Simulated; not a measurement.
# The hydrogen on a lattice site H_F in LiNbF6 (R-3) at charge −1, part 2 of 2

How does the lattice of LiNbF6 (R-3) respond to H_F at charge −1, and which states lie at the filling edge? The model is a cell of 64 host atoms with 1 F taken out and 1 H put in.

Plane-wave PAW DFT, PBEsol; relaxation and single points of a defect supercell at fixed charge in a uniform background.

So far: Set-up; Relaxing the atoms, PBEsol.

In doubt: warnings of the run leave room for a lower electronic state (step 2), so energies may not be the lowest and differences between runs may mislead.

**2. Relaxing the atoms, PBEsol (continued)**

Level of this step: plane-wave PAW DFT, PBEsol; relaxation of all atoms of a defect supercell at fixed charge in a uniform background.

The steps of the relaxation:

| step | energy less that of the first step (eV) | largest force component (eV/Å) |
| --- | --- | --- |
| 1 | 0.0000 | 3.3126 |
| 2 | -0.7497 | 1.1693 |
| 3 | -0.8801 | 0.2571 |
| 4 | -0.8965 | 0.2333 |
| 5 | -0.9125 | 0.0948 |
| 6 | -0.9185 | 0.0568 |
| 7 | -0.9234 | 0.0672 |
| 8 | -0.9231 | 0.0646 |
| 9 | -0.9244 | 0.0065 |

Relaxation step 8 was tried and not accepted.

The atoms that moved most (Å, from the sites as typed, ahead of the random displacement, the mean shift of all atoms taken out):

| atom | dx | dy | dz | length |
| --- | --- | --- | --- | --- |
| H30 | 0.055 | 0.025 | -0.055 | 0.082 |
| F35 | 0.058 | 0.023 | -0.040 | 0.074 |
| F48 | -0.040 | -0.038 | 0.028 | 0.061 |
| F55 | -0.049 | -0.018 | 0.029 | 0.060 |
| F21 | -0.040 | -0.008 | 0.038 | 0.056 |
| F12 | -0.032 | -0.030 | 0.034 | 0.056 |
| F32 | 0.027 | -0.007 | -0.011 | 0.030 |
| F31 | 0.021 | 0.018 | -0.003 | 0.028 |

The largest force component ends at 0.0065 eV/Å, within the tolerance of 0.02 eV/Å. The energy fell by 0.92 eV, counted from the randomly displaced start.

Neighbours of H30 at the end:

| atom | distance (Å) |
| --- | --- |
| Nb58 | 1.831 |
| Li25 | 2.115 |
| F12 | 2.590 |
| F48 | 2.596 |
| F21 | 2.597 |
| F55 | 2.603 |
| F31 | 2.893 |
| F32 | 2.898 |
| F29 | 2.917 |
| F28 | 2.920 |

**3. Levels and charges at this geometry**

The relaxed structure is kept and the sampling changed to a 2×2×2 shifted mesh. This run also reports how far each state near the gap is spread, and the spin density at the nuclei.

The sampling is now a 2×2×2 shifted mesh.

qm1_M1.point/input.yaml

```yaml
crystal:
  checkpoint: "../qm1_M1.relax.run"
  host: checkpoint
total_charge: -1
basis:
  ecutwfc: 420
  xc_grid: 2
hamiltonian:
  xc: pbesol
kpoints:
  mp_grid: { grid: [2, 2, 2], shift: [0.5, 0.5, 0.5] }
magnetization:
  spin_polarized: true
  initial_magnetization: 1
  spin_locking: { lock_magnetization: hard }
scf:
  occupations: { method: fermi_dirac, width: 0.01 }
  max_iter: 80
output:
  forces: true
  eigenvalues: true
  charged_corrections:
    epsilon: 2.11
    static_epsilon: 6.37
    defect_position: [0.37903, 0.619844, 0.622029]
  eigenstates: { localisation: true }
  populations: true
  efg: {}
  band_densities: [{ bands: [v1, v1] }, { bands: [c1, c1] }]
  write_density: true
  write_potential: true
  volumetric_format: npy
  elf: true
checkpoint:
  read: "../qm1_M1.relax.run"
  write: "../qm1_M1.point.run"
  compress: false
  write_wavefunctions: false
  write_every: 100000
```

Run with:

```sh
> dft run input.yaml --threads 4 --pin off --max-ram 7536MiB --backend cpu --events-out ev --progress --plain --runs-dir out
```

Numbers of over 12 decimals in the logs are rounded to 6 here.

The log of the run:

```text
[...]
crystal.checkpoint: the structure is that of <dir>, a `relax` run, at its step 9: its result, under pbesol at a charge of -1 e; 64 atoms read, 0 with a starting moment; crystal.structure_sha256 for this input is
Nb: output.efg is read without spin–orbit coupling, which moves field gradients at and beside such atoms by some per cent and up to a factor of two; PAW files take it under magnetization.noncollinear and magnetization.spin_orbit
[...]
Crystal: 64 atoms, lattice volume = 972.017 Å³
Basis set: ecut = 420 eV, 18907 PW (Γ), exchange–correlation on 150×150×150 points (8 copies of the dense FFT grid, shifted against one another)
Bands: 294, of which v1, the nominal top of the filled ones, is band 230 counted from 1 (229 counted from 0)
Symmetry: 1 space group operations
[...]
k-points: 4 of 8 (time reversal used)
[...]
Stability of the state it starts from, as read at its close in the collinear treatment: not read negative (Ritz values of 1 − χ₀K, real part plus size of imaginary part, from 0.61 to 0.77, by its mixing steps under no symmetry); [...]
Starting moments: Σ|m| = 1 μB on 64 of 64 sites; this step starts from the density that it was given
[...]
iter 1 solved again at ethr=1.33e-5 eV; its pass at ethr=3.10e-3 eV (dr2=6.09e-2 eV) is discarded
[...]
SCF iter  43: F=-75285.199622 eV  HF=-75285.199622 eV  |F-HF|=1.59e-9  |Δ(HF+E_count)|=  1.60e-10  Δρ=3.92e-7 (↑3.92e-7 ↓1.55e-7)  dr2=2.23e-9  dr2_m=2.81e-10  M=1.000 μB ∫|m|=1.049 μB  ethr=1.04e-12  ⟨swp⟩=5.0  Hψ=9065  notcnv=0
SCF 1 converged in 43 iterations: F = -75285.199622 eV  dr2 = 2.23e-9
[...]
SCF converged after 43 iterations
[...]
Magnetization: 1.0000 μB (230.0000 up, 229.0000 down)
Absolute magnetization: 1.0530 μB (∫|ρ↑−ρ↓|, with the PAW one-centre terms)
[...]
Per-site moments (μB) at R_I (Å): [(5.434976539999952e-7, 0.833490), (0.049364, 0.786520), (0.00239824, 0.787816), [... 61 left out ...]
Free energy (F): -75285.199622 eV
[...]
Internal energy: -75285.181501 eV  (E = F + TS)
E sigma→0 (E₀):  -75285.190561 eV
Entropy (-TS):   -0.018121 eV (-0.283 meV/atom)
Fermi energy:    4.369285 (↑ 4.369285, ↓ 2.917393) eV
[...]
--- Forces (eV/Å), atoms counted from 1 ---
  atom   1  Li    -0.00252661    -0.00189303    -0.00133528
  atom   2  Nb    -0.00493295    -0.00148366     0.00043600
  [... 9 atoms left out ...]
  atom  12  F     -0.00048200    -0.00753868    -0.01021146
  [... 8 atoms left out ...]
  atom  21  F     -0.00804188     0.00424624    -0.01273428
  [... 3 atoms left out ...]
  atom  25  Li     0.00409910     0.00326723    -0.00950865
  [... 2 atoms left out ...]
  atom  28  F     -0.00835391     0.00781926    -0.01122048
  [... 1 atom left out ...]
  atom  30  H      0.00800178     0.00381536     0.00350448
  atom  31  F      0.00316801    -0.00989766     0.01787957
  atom  32  F     -0.00777499     0.00795555     0.01854935
  [... 15 atoms left out ...]
  atom  48  F      0.00635710    -0.00037389     0.00593834
  [... 6 atoms left out ...]
  atom  55  F      0.00558208     0.00743629     0.00591522
  [... 2 atoms left out ...]
  atom  58  Nb    -0.01764669    -0.00867400     0.02091652
  [... 6 atoms left out ...]
  max |Σ_I F_I| component: 2.52e-5 eV/Å
--- PAW observables at the nuclei: V_zz in 10²¹ V/m², potentials from the cell's mean, atoms counted from 1 ---
  [... 22 lines on atoms farther from the defect left out ...]
  atom  12  F  V_zz =    +4.136068   η = 0.3188   by run symmetry: allowed
            electrostatic potential = -732.737961 V   contact ρ = 3110.086859 e/Å³   contact ρ_s (e/Å³): all electrons +0.001269, valence +0.007513
  [... 16 lines on atoms farther from the defect left out ...]
  atom  21  F  V_zz =    +4.099313   η = 0.3541   by run symmetry: allowed
[...]
atom  25  Li V_zz =    +0.020524   η = 0.1328   by run symmetry: allowed
[...]
atom  28  F  V_zz =    +4.711355   η = 0.0017   by run symmetry: allowed
[...]
atom  30  H  V_zz =    +0.907781   η = 0.0321   by run symmetry: allowed
[...]
atom  31  F  V_zz =    +4.678610   η = 0.0172   by run symmetry: allowed
[...]
atom  32  F  V_zz =    +4.678508   η = 0.0152   by run symmetry: allowed
[...]
atom  48  F  V_zz =    +4.125572   η = 0.3287   by run symmetry: allowed
[...]
atom  55  F  V_zz =    +4.102572   η = 0.3598   by run symmetry: allowed
[...]
atom  58  Nb V_zz =    +2.944993   η = 0.0678   by run symmetry: allowed
[...]
--- Charged-cell corrections in eV (Makov–Payne, q = -1.000 e, ε = 2.110 of the electrons, 6.370 with the ions) ---
[...]
E_corr1          = +0.994919  (monopole, q²α_M/2εL)
  F Makov-Payne    = n/a  (the rows are of the electrons' constant alone; dft place-levels tells what screens the charge)
[...]
--- Band table (eV; the first three rows and the last of 8) ---
[...]
[... further k-points left out ...]
--- Löwdin populations: 64 sites ---
  site symbol       q [e]    m [muB]
     0     Li      2.2439    -0.0000
     1     Nb     11.0977     0.0833
  [... 9 atoms left out ...]
    11      F      7.4137     0.0034
  [... 8 atoms left out ...]
    20      F      7.4130     0.0034
  [... 3 atoms left out ...]
    24     Li      2.2482    -0.0004
  [... 2 atoms left out ...]
    27      F      7.4222     0.0016
  [... 1 atom left out ...]
    29      H      1.3307    -0.0047
    30      F      7.4210     0.0013
    31      F      7.4210     0.0013
  [... 15 atoms left out ...]
    47      F      7.4137     0.0034
  [... 6 atoms left out ...]
    54      F      7.4133     0.0035
  [... 2 atoms left out ...]
    57     Nb     11.2709     0.1936
  [... 6 atoms left out ...]
  spilling = 0.004405 (of n_electrons = 459.000000)
--- Band densities, each state counted as filled ---
  window                                       electrons  max residual (eV)  cut levels
  bands: [v1, v1]                    1.000000 + 1.000000             4.7e-5           0
  bands: [c1, c1]                    1.000000 + 1.000000             4.5e-5           1
```

Run time: 8.9 min. Hardware: 4 threads of Arm Neoverse V1, shared host; peak memory 5.4 GiB.

Reading the cycles: dr2 is the Hartree energy of the density residual (eV), the measure of convergence; HF is the Harris–Foulkes estimate of the energy, which meets the free energy F at convergence.

Under PBEsol at a 2×2×2 shifted mesh the largest force component on this structure is 0.02 eV/Å.

States next to the filling edge at the first k-point, on the run's own zero (eigenstates.tsv). The participation number counts the atoms that a state is spread over, of 64; bands count from 0.

```csv
spin,band,energy (eV),occupation,participation,largest share on,share
down,223,-1.122,1.00,25.5,F3,0.06
down,224,-1.120,1.00,29.0,F3,0.06
down,225,-1.109,1.00,17.0,F48,0.10
down,226,-1.095,1.00,10.1,F35,0.28
down,227,-1.090,1.00,7.3,F35,0.34
down,228,1.369,1.00,2.0,H30,0.69
down,229,4.456,0.00,14.5,Nb2,0.13
down,230,4.470,0.00,11.9,Nb2,0.21
down,231,4.471,0.00,13.7,Nb2,0.19
down,232,4.476,0.00,14.8,Nb26,0.14
down,233,4.484,0.00,13.6,Nb2,0.15
up,225,-1.110,1.00,17.1,F48,0.10
up,226,-1.102,1.00,8.3,F35,0.32
up,227,-1.099,1.00,11.2,F35,0.26
up,228,1.345,1.00,2.1,H30,0.68
up,229,4.353,0.83,16.6,Nb58,0.14
up,230,4.378,0.30,14.2,Nb58,0.18
up,231,4.379,0.27,12.3,Nb34,0.17
up,232,4.385,0.17,14.6,Nb50,0.12
up,233,4.395,0.07,12.7,Nb2,0.19
up,234,4.395,0.07,10.6,Nb2,0.24
up,235,4.407,0.02,8.8,Nb2,0.28
```

Valence electrons by atom (Löwdin), nearest atoms first, with the excess over far atoms of the same element, which can also hold differences between inequivalent host sites (the log counts sites from 0):

| atom | distance from the centre (Å) | electrons | excess |
| --- | --- | --- | --- |
| H30 | 0.09 | 1.331 | - |
| Nb58 | 1.92 | 11.271 | 0.173 |
| Li25 | 2.03 | 2.248 | 0.004 |
| F55 | 2.65 | 7.413 | -0.005 |
| F21 | 2.66 | 7.413 | -0.006 |
| F48 | 2.66 | 7.414 | -0.005 |
| F12 | 2.66 | 7.414 | -0.005 |
| F32 | 2.83 | 7.421 | 0.002 |

The largest moments in the atoms' spheres: Nb58 0.09, Nb34 0.06, Nb26 0.05, Nb50 0.05, Nb42 0.05, Nb18 0.05 μB.

Contact couplings A = (2/3) μ0 ge μB gN μN ρs / (2S h), for each element's most abundant magnetic isotope:

```csv
atom,isotope,distance from the centre (Å),contact spin density (e/Å³),A (MHz)
Nb58,93Nb,1.92,-0.413,-67.1
Nb34,93Nb,5.87,-0.283,-46.0
Nb26,93Nb,5.88,-0.277,-45.1
Nb50,93Nb,4.41,-0.276,-44.9
Nb42,93Nb,4.42,-0.275,-44.8
Nb18,93Nb,4.41,-0.261,-42.4
Nb10,93Nb,4.41,-0.261,-42.4
Nb2,93Nb,5.96,-0.250,-40.7
H30,1H,0.09,-0.0123,-8.2
F35,19F,3.88,0.00362,2.3
```

Spin density in the ac plane at fractional y = 0.620, through the centre, with atoms of F and H within 0.45 Å of it.

Ten even steps from '0' (-4.62 × 1e-3 e/Å³) to '9' (9.74 × 1e-3 e/Å³), each cell a mean:
```
5333333333334686433333333334687
5333333333333466433433333343356
4323433333343234432543333344234
3333533333345333333543333335533
3333333333333333333333333333333
3333333333333333333333333333333
3333333332223333333333333333333
3333333332212333333333333333333
3333333333200233333333333467633
3333333334420244333333333344433
3333333334564366433333333333333
4333333333577568643333333334555
5433333333346646633333333334688
5333333333453334335533333333356
3323433333364233323733333334233
3333533333359533333884333334433
3333333333334433333344333333333
3333333333333333333333333333333
3333333333333333333333333333333
3333333333333333333333333333333
3333333333555433333333333346533
3333333333333333333333333333333
3333333333333333333333333333333
4333333333345555433333333334554
```
Columns run along a (11.1 Å), rows up along c (11.1 Å). Atoms in or near the plane, at fractional coordinates: F at (0.38, 0.38), F at (0.38, 0.12), F at (0.12, 0.38), F at (0.38, 0.88), H at (0.38, 0.62), F at (0.12, 0.88), F at (0.88, 0.38), F at (0.88, 0.12), F at (0.62, 0.38), F at (0.88, 0.88), F at (0.88, 0.62), F at (0.62, 0.88).

ELF in the ac plane at fractional y = 0.620, through the centre, with atoms of F and H within 0.45 Å of it. It is the smooth field of the valence electrons, not physical close to the nuclei.

Ten even steps from '0' (0.00 × 1e-1) to '9' (9.98 × 1e-1), each cell a mean:
```
1355410035642111256520014653111
1577751037876311377773015777520
1476675116866740266577203775762
0267787302677772047778510477775
1025776300257763014677510036775
1001333100002332000233100000233
0000000003541000000000002553100
0000000049998620000000015787630
0000000169999983000000015776773
1000000026999996100000002576775
1000000001368873000000000146664
0011000011112221111100001101221
1355410036652000256530014653111
1577751037877410377773015777520
1575675116866740276577203775762
0267787302677772047778500477775
1025776300146763013676410036775
1001332000001221000132100000233
0000000014542000000000003553100
0000000037887410000000015787630
0000000036866751000000015776773
1000000013776773000000002576775
1000000000256652000000000146664
0011000011111210011000001101221
```
Columns run along a (11.1 Å), rows up along c (11.1 Å). Atoms in or near the plane, at fractional coordinates: F at (0.38, 0.38), F at (0.38, 0.12), F at (0.12, 0.38), F at (0.38, 0.88), H at (0.38, 0.62), F at (0.12, 0.88), F at (0.88, 0.38), F at (0.88, 0.12), F at (0.62, 0.38), F at (0.88, 0.88), F at (0.88, 0.62), F at (0.62, 0.88).

Valence density in the ac plane at fractional y = 0.620, through the centre, with atoms of F and H within 0.45 Å of it. It is the smooth field of the valence electrons, not physical close to the nuclei.

Values in units of 1e0 e/Å³, 13 rows by 16 columns, each cell a mean:
```
0.4 1.5 0.6 0.0 0.2 1.4 1.0 0.3 0.5 1.6 0.6 0.0 0.2 1.5 1.0 0.3
0.3 4.7 6.7 0.5 0.2 3.7 7.5 0.9 0.4 4.9 6.6 0.5 0.2 3.6 7.5 0.9
0.1 0.3 1.3 0.4 0.1 0.2 1.2 0.5 0.1 0.3 1.2 0.4 0.1 0.2 1.1 0.5
0.0 0.0 0.0 0.0 0.0 0.1 0.1 0.0 0.0 0.0 0.0 0.0 0.1 0.4 0.2 0.0
0.0 0.0 0.0 0.0 0.1 0.4 0.6 0.1 0.0 0.0 0.0 0.0 0.2 4.1 5.7 0.4
0.1 0.0 0.0 0.0 0.0 0.2 0.7 0.3 0.0 0.0 0.0 0.0 0.0 0.8 3.6 0.9
0.2 0.2 0.1 0.0 0.1 0.3 0.3 0.3 0.2 0.3 0.1 0.0 0.1 0.3 0.3 0.3
0.5 4.5 3.4 0.2 0.3 4.1 4.7 0.5 0.6 5.1 3.6 0.2 0.2 3.8 4.4 0.5
0.2 2.0 4.8 0.6 0.1 1.2 4.4 0.8 0.2 1.9 4.0 0.5 0.1 1.4 4.9 0.9
0.0 0.0 0.2 0.1 0.1 0.1 0.1 0.1 0.0 0.0 0.1 0.1 0.1 0.1 0.2 0.1
0.0 0.0 0.0 0.0 0.2 2.2 1.6 0.1 0.0 0.0 0.0 0.0 0.2 2.1 1.6 0.1
0.0 0.0 0.0 0.0 0.1 3.1 7.3 0.9 0.0 0.0 0.0 0.0 0.1 3.0 7.4 0.9
0.1 0.0 0.0 0.0 0.0 0.2 0.8 0.5 0.1 0.0 0.0 0.0 0.0 0.2 0.8 0.5
```
Columns run along a (11.1 Å), rows up along c (11.1 Å). Atoms in or near the plane, at fractional coordinates: F at (0.38, 0.38), F at (0.38, 0.12), F at (0.12, 0.38), F at (0.38, 0.88), H at (0.38, 0.62), F at (0.12, 0.88), F at (0.88, 0.38), F at (0.88, 0.12), F at (0.62, 0.38), F at (0.88, 0.88), F at (0.88, 0.62), F at (0.62, 0.88).

From the caveats of place-levels on the PBEsol run of this state at a 2×2×2 shifted mesh, each cut to its opening words:

- charge −1 (1 μB): it parts from the run at its places by a charge that spreads by about 3 Å along one vector (1.6 Å or more is wide), by its potential at epsilon 2.11, taken for [...]
- charge −1 (1 μB): a band-filling correction moves a carrier to the host's band edge, which changes its energy by -0.155 eV
- charge −1 (1 μB): its displacements don't fall off away from the defect: farther atoms stand 0.012 Å off the host's places

**4. Summary of results**

| Property | Result |
| --- | --- |
| charge | −1 |
| total moment | 1.00 μB, locked in the input |
| energy gained in the first finished relaxation of this state as set up | 0.92 eV, from the randomly displaced start |
| largest displacement from the ideal sites | 0.08 Å |
| neighbours of H30 | Nb 1.83, Li 2.12, F 2.59, F 2.60, F 2.60, F 2.60 Å |
| move of H30 off its site | 0.08 Å |
| states at the filling edge | filled in part |

**Reading.** At charge −1 the cell relaxes by 0.92 eV from its start (a figure that depends in part on that start) in its first finished relaxation; after the last one (PBEsol) atoms stand up to 0.08 Å from the ideal sites. place-levels (PBEsol) holds charge −1 at 1 μB, and puts (0/−1) at 5.46 eV (with band filling) above the valence top, with a gap of 5.46 eV. The energy fell by 0.924 eV from the randomly displaced start; against the sites as typed, H30 ends farthest off, by 0.08 Å, once the mean shift is taken out. Against a neutral run at the same places, place-levels reads the difference in charge as wide (2.99 Å where it is widest against the cell, wide from 1.57 Å); the carrier so read can be that of either run. Under PBEsol at a 2×2×2 shifted mesh, some levels at the filling edge are filled in part, under a smearing of 0.01 eV. Under PBEsol at a 2×2×2 shifted mesh, the place-levels run that reads this state adds a band-filling term of -0.15 eV, which it does where it finds carriers beyond a band edge of the host. Under PBEsol the spin or a carrier reads as spread out; as far as it is, those hyperfine couplings shrink as the cell grows and aren't those of a centre alone. What this leaves open: PBEsol makes the gap too small and tends to spread out bound carriers.

[Logs are printed without paths, hosts, clocks, repeated set-up lines and the standing remarks that a program may print on its own settings, such as how far it seeks lower states.]

[Hosts, paths, dates, database ids (printed as entryN), source tags and the programs' standing remarks are cut or masked in the printed files.]

[A defect's name tells the site on which it was built; relaxed atoms can leave that site.]

[For some hosts the program warned that the k-mesh of the response run may be too coarse for force constants and the static dielectric constant; such warnings are not shown here.]
